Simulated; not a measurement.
# Si_i (8-fold void) (+1) in a 72-atom cell of SiO2 (P3_121), part 2 of 2

Wanted: the geometry of Si_i (8-fold void) at charge +1 in SiO2 (P3_121), and the states that it brings. We take a cell of 72 host atoms with 1 Si put in.

Plane-wave PAW DFT, r2SCAN; relaxation and single points of a defect supercell at fixed charge in a uniform background.

So far: Set-up; Relaxation, r2SCAN.

### Step 3. Levels and charges at this geometry

Level of this step: plane-wave PAW DFT, r2SCAN; single point of a charged defect supercell on the structure relaxed with r2SCAN; PAW set soft_1.

The relaxed structure is kept and the sampling changed to a 2×2×2 shifted mesh. This run also reports how far each state near the gap is spread, and the spin density at the nuclei.

The sampling is now a 2×2×2 shifted mesh.

qp1_M1.point/input.yaml reads:

```yaml
crystal:
  checkpoint: "../qp1_M1.relax.run"
  host: checkpoint
total_charge: 1
basis:
  ecutwfc: 500
  xc_grid: 2
hamiltonian:
  xc: r2scan
  pseudopotentials: { kind: paw, paw: { folder: soft_1 } }
kpoints:
  mp_grid: { grid: [2, 2, 2], shift: [0.5, 0.5, 0.5] }
magnetization:
  spin_polarized: true
  initial_magnetization: 1
  spin_locking: { lock_magnetization: hard }
scf:
  occupations: { method: fermi_dirac, width: 0.01 }
  max_iter: 80
output:
  forces: true
  eigenvalues: true
  charged_corrections:
    epsilon: [2.49, 2.49, 2.52]
    static_epsilon: [4.64, 4.64, 4.86]
    defect_position: [1.0, 0.173454, 0.083333]
  eigenstates: { localisation: true }
  populations: true
  efg: {}
  band_densities: [{ bands: [v1, v1] }, { bands: [c1, c1] }]
  write_density: true
  write_potential: true
  volumetric_format: npy
  elf: true
checkpoint:
  read: "../qp1_M1.relax.run"
  write: "../qp1_M1.point.run"
  compress: false
  write_wavefunctions: false
  write_every: 100000
```

On the command line:

```sh
$ dft run input.yaml --threads 8 --pin off --max-ram 22609MiB --backend cpu --events-out ev --progress --plain --runs-dir out
```

Numbers of over 12 decimals in the logs are rounded to 6 here.

Log:

```text
[...]
crystal.checkpoint: the structure is that of <dir>, a `relax` run, at its step 12: its result, under r2scan at a charge of 1 e; 73 atoms read, 0 with a starting moment; crystal.structure_sha256 for this input is
[...]
Crystal: 73 atoms, lattice volume = 908.797 Å³
Basis set: ecut = 500 eV, 23025 PW (Γ), exchange–correlation on 144×144×160 points (8 copies of the dense FFT grid, shifted against one another)
Bands: 267, of which v1, the nominal top of the filled ones, is band 194 counted from 1 (193 counted from 0)
Symmetry: 1 space group operations
[...]
k-points: 4 of 8 (time reversal used)
[...]
Stability of the state it starts from, as read at its close in the collinear treatment: not read, because the mixer in use, unlike msr1, does not test its closes by its own steps (another_mixer); its run was given moments
Starting moments: Σ|m| = 1 μB on 73 of 73 sites; this step starts from the density that it was given
[...]
SCF iter   7: F=-43361.208433 eV  HF=-43361.208433 eV  |F-HF|=5.66e-9  |Δ(HF+E_count)|=   1.29e-8  Δρ=5.43e-7 (↑5.43e-7 ↓5.03e-7)  dr2=7.98e-9  dr2_τ=9.45e-11  dr2_m=2.04e-10  M=1.000 μB ∫|m|=1.228 μB  ethr=1.07e-11  ⟨swp⟩=10.0  Hψ=13605  notcnv=0
SCF 1 converged in 7 iterations: F = -43361.208433 eV  dr2 = 7.98e-9
[...]
this state was not tested for a lower state beside it, because the mixer in use, unlike msr1, does not test its closes by its own steps (another_mixer; see scf.mixing.algorithm and scf.lower_state_search)
SCF converged after 7 iterations
Magnetization: 1.0000 μB (194.0000 up, 193.0000 down)
Absolute magnetization: 1.2329 μB (∫|ρ↑−ρ↓|, with the PAW one-centre terms)
[...]
Per-site moments (μB) at R_I (Å): [(0.00347339, 0.667437), (0.00027579, 0.656692), (0.000896055, 0.660766), [... 70 left out ...]
Free energy (F): -43361.208433 eV
[...]
Internal energy: -43361.208433 eV  (E = F + TS)
E sigma→0 (E₀):  -43361.208433 eV
Fermi energy:    6.680637 (↑ 7.292730, ↓ 5.652947) eV
[...]
--- Forces (eV/Å), atoms counted from 1 ---
  atom   1  Si    -0.00346834    -0.00930473    -0.00538737
  atom   2  Si    -0.00323152    -0.00223537    -0.00037002
  [... 3 atoms left out ...]
  atom   6  O      0.00567128     0.00654478    -0.01934697
  atom   7  O     -0.00719875     0.01009660    -0.00937374
  [... 5 atoms left out ...]
  atom  13  O      0.00127227     0.00109753     0.00473865
  [... 25 atoms left out ...]
  atom  39  Si     0.00432488     0.01550675     0.00729593
  [... 4 atoms left out ...]
  atom  44  O      0.00502638    -0.00018348     0.01189923
  [... 9 atoms left out ...]
  atom  54  O      0.00220049     0.00266698    -0.00913966
  [... 4 atoms left out ...]
  atom  59  O      0.00117422    -0.01279371    -0.00525078
  [... 13 atoms left out ...]
  atom  73  Si    -0.01922670    -0.00035522     0.00051383
  max |Σ_I F_I| component: 1.65e-3 eV/Å
--- PAW observables at the nuclei: V_zz in 10²¹ V/m², potentials from the cell's mean, atoms counted from 1 ---
  atom   1  Si V_zz =    +1.580815   η = 0.5027   by run symmetry: allowed
            electrostatic potential = -1353.915196 V   contact ρ = 12844.597388 e/Å³   contact ρ_s (e/Å³): all electrons -0.024407, valence -0.020797
  atom   2  Si V_zz =    +4.416869   η = 0.3348   by run symmetry: allowed
[...]
atom   6  O  V_zz =    -8.642227   η = 0.6279   by run symmetry: allowed
[...]
atom   7  O  V_zz =   +10.026196   η = 0.1219   by run symmetry: allowed
[...]
atom  13  O  V_zz =    +9.457699   η = 0.2245   by run symmetry: allowed
[...]
atom  39  Si V_zz =    +1.617291   η = 0.4398   by run symmetry: allowed
[...]
atom  44  O  V_zz =    +9.503911   η = 0.2224   by run symmetry: allowed
[...]
atom  54  O  V_zz =    -8.666140   η = 0.6211   by run symmetry: allowed
[...]
atom  59  O  V_zz =   +10.024227   η = 0.1143   by run symmetry: allowed
[...]
atom  73  Si V_zz =   -12.200454   η = 0.2913   by run symmetry: allowed
[...]
F Makov-Payne    = n/a  (the rows are of the electrons' constant alone; dft place-levels tells what screens the charge)
[...]
--- Band table (eV; the first three rows and the last of 8) ---
[...]
[... further k-points left out ...]
--- Löwdin populations: 73 sites ---
  site symbol       q [e]    m [muB]
     0     Si      2.2830     0.0349
     1     Si      2.2121    -0.0001
  [... 3 atoms left out ...]
     5      O      6.7140     0.0103
     6      O      6.7858     0.0288
  [... 5 atoms left out ...]
    12      O      6.7624     0.0540
  [... 25 atoms left out ...]
    38     Si      2.2756     0.0304
  [... 4 atoms left out ...]
    43      O      6.7630     0.0526
  [... 9 atoms left out ...]
    53      O      6.7145     0.0104
  [... 4 atoms left out ...]
    58      O      6.7859     0.0287
  [... 13 atoms left out ...]
    72     Si      3.4064     0.6149
  spilling = 0.013642 (of n_electrons = 387.000000)
--- Band densities, each state counted as filled ---
  window                                       electrons  max residual (eV)  cut levels
  bands: [v1, v1]                    1.000000 + 1.000000             3.2e-4           0
  bands: [c1, c1]                    1.000000 + 1.000000             2.7e-4           0
```

It took 3 min on 8 threads of Arm Neoverse V2, shared host; peak memory 10 GiB; 23 min of CPU time.

Under r2SCAN at a 2×2×2 shifted mesh the largest force component on this structure is 0.02 eV/Å.

From eigenstates.tsv, first k-point; energies on the run's zero. The participation number counts the atoms that a state is spread over, of 73; bands count from 0.

```
spin  band  energy (eV)  occupation  participation  largest share on  share
down   187        2.179        1.00           24.3               O70   0.11
down   188        2.212        1.00           32.8               O22   0.06
down   189        2.254        1.00           25.1               O27   0.08
down   190        2.315        1.00           30.4               O18   0.07
down   191        2.344        1.00           26.0               O72   0.09
down   192        3.762        1.00            4.0              Si73   0.46
down   193        7.540        0.00            4.6              Si73   0.44
down   194        9.041        0.00            6.5              Si73   0.36
down   195        9.217        0.00            6.8              Si73   0.34
down   196        9.967        0.00           49.9              Si73   0.08
down   197       10.507        0.00           62.6               O15   0.03
  up   188        2.208        1.00           32.7               O22   0.06
  up   189        2.246        1.00           25.9               O27   0.08
  up   190        2.308        1.00           30.8               O51   0.06
  up   191        2.341        1.00           25.2               O72   0.09
  up   192        3.333        1.00            5.1              Si73   0.39
  up   193        5.809        1.00            4.3              Si73   0.45
  up   194        8.783        0.00            5.0              Si73   0.42
  up   195        9.036        0.00            6.0              Si73   0.38
  up   196        9.901        0.00           57.5              Si73   0.06
  up   197       10.430        0.00           53.5               O44   0.03
  up   198       10.542        0.00           56.3               O62   0.03
```

Under r2SCAN at the first k-point of a 2×2×2 shifted mesh, the highest filled state is spin up, spread over 4 of 73 atoms, and the lowest empty one, 1.73 eV above it, is spin down, spread over 5 of 73 atoms.

Valence electrons by atom (Löwdin), nearest atoms first, with the excess over far atoms of the same element, which can also hold differences between inequivalent host sites (the log counts sites from 0):

```
atom  distance from the centre (Å)  electrons  excess
Si73                          0.04      3.406   1.213
 O54                          1.95      6.714  -0.072
  O6                          1.95      6.714  -0.073
 Si1                          2.67      2.283   0.090
Si39                          2.67      2.276   0.082
 O59                          2.68      6.786  -0.001
  O7                          2.69      6.786  -0.001
 O44                          2.70      6.763  -0.024
```

The largest moments in the atoms' spheres: Si73 0.15, O13 0.05, O44 0.05, O5 0.04, O43 0.04, O59 0.02 μB.

Isotropic hyperfine couplings from the contact spin densities (Fermi contact term with core polarisation, no dipolar part), the largest:

```
atom  isotope  distance from the centre (Å)  contact spin density (e/Å³)  A (MHz)
Si73     29Si                          0.04                        0.598    -78.8
 O59      17O                          2.68                        0.432    -38.8
  O7      17O                          2.69                        0.431    -38.7
 O13      17O                          2.71                        0.395    -35.5
 O44      17O                          2.70                        0.388    -34.9
  O5      17O                          2.91                        0.267    -24.0
 O43      17O                          2.90                        0.250    -22.4
  O6      17O                          1.95                        0.106     -9.5
 O54      17O                          1.95                        0.102     -9.2
 Si3     29Si                          3.79                       0.0548     -7.2
```

Spin density in the ab plane at fractional z = 0.083, through the centre, with atoms of O and Si within 0.45 Å of it.

Ten even steps from '_' (-0.05 e/Å³) to '@' (0.19 e/Å³), each cell a mean:
```
::::::::::::::::::::::::::::::::::::::::::::::::::::::::
::::::::::::::::::::::::::::::::::::::::::====::::::::::
::::::::::::::::::::::::::::::::::::::::::==--::::::::::
::::::::::::::::::::::::::::::::::::::::::::::::::::::::
::::::::::::::::::::::::::::::::::::::::::::::::::::::::
::::::::::::::::::::::::::::::::::::::::::::::::::::::::
::::::::::::::::::::::::::::::::::::::::::::::::::::::::
::::::::::::::::::::::::::::::::::::::::::::::::::::::::
::::::::::::::::::::::::::::::::::::::::::::::::::::::::
::::::::::::::::::::::::::::::::::::::::::::::::::::::::
::::::::::::::::::::::::::::::::::::::::::::::::::::::::
::::::::::::::::::::::::::::::::::::::::::::::::::::::::
::::::::::::::::::--==--::::::::::::::::::::::::::::::::
::::::::::::::--++==::::::::::::::::::::::::::::::::::::
::::::::::::::--++::::::::::::::::::::::::::::::::::::::
::::::----::::::::::::::::::::::::::::::::::::::::::::::
::--==++++--::::::::::::::::::::::::::::::::::::::::::::
::==%%@@##==--::::::::::::::::::::::::::::::::::::::::::
::++@@@@**--::::::::::::::::::::::::::::::::::::--==++--
::==**++--::----::::::::::::::::::::::::::::::::++####==
....--::::::++--::::::::::::::::::::----++::::==##@@##--
__....::::::::::::::::::::::::::::--======::--++##%%==..
....::::::::::::::::::::::::::::::::::::::::--==++==::__
..::::::::::::::::::::::::::::::::::::::::::::::::::....
```
Columns run along a (9.8 Å), rows up along b (9.8 Å). Atoms in or near the plane, at fractional coordinates: O at (0.32, 0.43), O at (0.25, 0.14), O at (0.31, 0.91), O at (0.19, 0.61), O at (0.81, 0.41), O at (0.68, 0.11), O at (0.75, 0.88), O at (0.69, 0.60), Si at (0.00, 0.18).

Electrostatic potential energy in the ab plane at fractional z = 0.083, through the centre, with atoms of O and Si within 0.45 Å of it. With pseudopotentials it is smooth inside the atoms' cores, unlike the true potential.

Ten even steps from '_' (-34 eV) to '@' (11 eV), each cell a mean:
```
@@@@@@@@%%##****==::==%%@@@@@@@@@@%%##********%%@@@@@@@@
@@@@@@@@%%####--____::%%@@@@@@@@@@%%####--__..**@@@@@@@@
@@@@@@@@%%%%**..__..**@@@@@@@@@@@@%%%%==____..##@@@@@@@@
@@@@@@@@@@@@##----**%%@@@@@@@@@@@@@@%%--__..++%%@@@@@@@@
@@@@@@@@@@%%%%##**##%%@@@@@@@@@@@@@@@@**++**##%%%%@@@@@@
@@@@@@@@@@%%##++**##%%@@@@@@@@@@@@@@@@%%##****%%@@@@@@@@
@@@@@@@@%%##****##%%@@@@@@@@@@@@@@@@%%##****##%%@@@@@@@@
@@@@@@@@%%++--++%%%%@@@@@@@@@@@@@@@@%%**==++%%@@@@@@@@@@
@@@@@@@@==____--%%@@@@@@@@@@@@@@@@@@++____--%%@@@@@@@@@@
@@@@@@##..____++%%%%@@@@@@@@@@@@@@##..____++%%%%@@@@@@@@
@@@@@@##::::++####%%%%@@@@@@@@@@@@**....==####%%@@@@@@@@
@@@@@@@@%%##**********%%@@@@@@@@@@%%####****####%%@@@@@@
@@@@@@@@%%##****::__..**@@@@@@@@@@@@%%**++++==::==%%@@@@
@@@@@@%%%%####--____::%%@@@@@@@@@@%%%%##**--____--%%@@@@
@@@@%%%%%%%%##--..::##@@@@@@@@@@@@@@%%%%**..__..##@@@@@@
@@%%%%%%%%%%%%##**##%%%%@@@@@@@@@@@@@@%%##====##%%@@@@@@
########%%%%%%##**##%%%%@@@@@@@@@@@@@@%%%%######%%%%%%%%
--::==##%%%%##****##%%@@@@@@@@@@@@@@%%%%##****##%%%%%%**
::..::**%%%%##++++##@@@@@@@@@@@@@@@@%%##****##%%%%##++..
**::--%%%%%%==__..++@@@@@@@@@@@@@@@@##==--**%%%%%%**..--
::--##@@@@++____..##@@@@@@@@@@@@@@##::____++%%%%%%++..::
++##@@@@@@--__..++%%@@@@@@@@@@@@@@==____::##%%%%%%**----
%%@@@@@@@@##****##%%%%@@@@@@@@@@@@++::==####%%%%%%%%##%%
@@@@@@@@@@%%##**##%%%%@@@@@@@@@@@@%%####**##%%%%@@@@@@@@
```
Columns run along a (9.8 Å; values clipped at the 3rd and 97th percentile), rows up along b (9.8 Å). Atoms in or near the plane, at fractional coordinates: O at (0.32, 0.43), O at (0.25, 0.14), O at (0.31, 0.91), O at (0.19, 0.61), O at (0.81, 0.41), O at (0.68, 0.11), O at (0.75, 0.88), O at (0.69, 0.60), Si at (0.00, 0.18).

ELF in the ab plane at fractional z = 0.083, through the centre, with atoms of O and Si within 0.45 Å of it. It is the smooth field of the valence electrons, not physical close to the nuclei.

Ten even steps from '_' (0.00) to '@' (0.94), each cell a mean:
```
________....::**%%%%%%%%++____..::--::::++####**--..____
__________::##%%**++%%%%==__________::##%%##%%%%++..____
________..==####++##%%++..________..**%%**==##%%==______
________..++##%%%%%%++..__________--##%%####%%++..______
________..==******==..____________--##%%%%##++..________
__________..::::::..______________::====--::....________
________..--++**++::________________..::==++++::________
______::++%%%%%%##--______________..++##%%%%##--________
____::**%%##**%%**--____________::**%%##**%%##--________
__..++%%%%++####++........____..++%%##==**%%++..________
__::##%%%%%%%%++::--++**++..__::##%%%%##%%**::::----::__
__::**##%%##==::**%%%%%%**::__::**%%%%##==::==######==__
____::----::--##%%##%%%%**..____::====::--**%%%%%%%%++__
__________::**%%**++%%%%==__________..--##%%****%%##--__
__________--**####%%%%==..__________..++%%##**##%%++..__
____......::++####**==..____________..++##%%%%##==..____
..::--==--::::----::..______________..==++**++--..______
..--##%%**--..::====--..______________..::::::..____....
--**@@@@**::==##%%%%++::____________::==****++....::==--
%%%%@@##::++######%%**::________..==##%%%%%%++..--**##**
@@@@%%----%%**==##%%==..______..++%%%%++####==::##@@@@%%
@@%%--..**%%####%%++..________--##%%**++##**::==%%@@@@@@
%%==__::##%%%%##==..::--::____==%%%%%%%%**--..--++##@@@@
::____..==++==::--**####==____--**####++::::--::..::--==
```
Columns run along a (9.8 Å), rows up along b (9.8 Å). Atoms in or near the plane, at fractional coordinates: O at (0.32, 0.43), O at (0.25, 0.14), O at (0.31, 0.91), O at (0.19, 0.61), O at (0.81, 0.41), O at (0.68, 0.11), O at (0.75, 0.88), O at (0.69, 0.60), Si at (0.00, 0.18).

### Step 4. Results

```
charge                                                                 : +1
total moment                                                           : 1.00 μB, locked in the input
energy gained in the first finished relaxation of this state as set up : 4.95 eV, from the start as set up
largest displacement from the places given at the start                : 0.47 Å
neighbours of Si73                                                     : O 1.92, O 1.93, Si 2.66, Si 2.69, O 2.70, O 2.70, O 2.71, O 2.72 Å
highest filled state at the first k-point                              : spin up, spread over 4 of 73 atoms
lowest empty state at the first k-point                                : 1.73 eV above it, spin down, spread over 5 of 73 atoms
largest contact hyperfine coupling                                     : -79 MHz (29Si, Si73)
```

**Reading.** At charge +1 the cell relaxes by 4.95 eV from its start (a figure that depends in part on that start) in its first finished relaxation; after the last one (r2SCAN) atoms stand up to 0.47 Å from the places given at the start; at the first k-point the highest filled state is spread over 4 of 73 atoms and the lowest empty one lies 1.73 eV above it. The energy fell by 4.946 eV from the randomly displaced start; against the sites as typed, O7 ends farthest off, by 0.47 Å, once the mean shift is taken out. Atoms in the farther half of the cell moved by 0.11 Å (median): the host may distort by itself, the coarse k-points may move its atoms, or the cell is too small for the defect's strain, so these moves and energies may not be those of an isolated defect. Limits: r2SCAN makes the gap too small and tends to spread out bound carriers.

[Logs are printed without paths, hosts, clocks, repeated set-up lines and the standing remarks that a program may print on its own settings, such as how far it seeks lower states.]

[Hosts, paths, dates, database ids (printed as entryN), source tags and the programs' standing remarks are cut or masked in the printed files.]

[A defect's name tells the site on which it was built; relaxed atoms can leave that site.]

[For some hosts the program warned that the k-mesh of the response run may be too coarse for force constants and the static dielectric constant; such warnings are not shown here.]
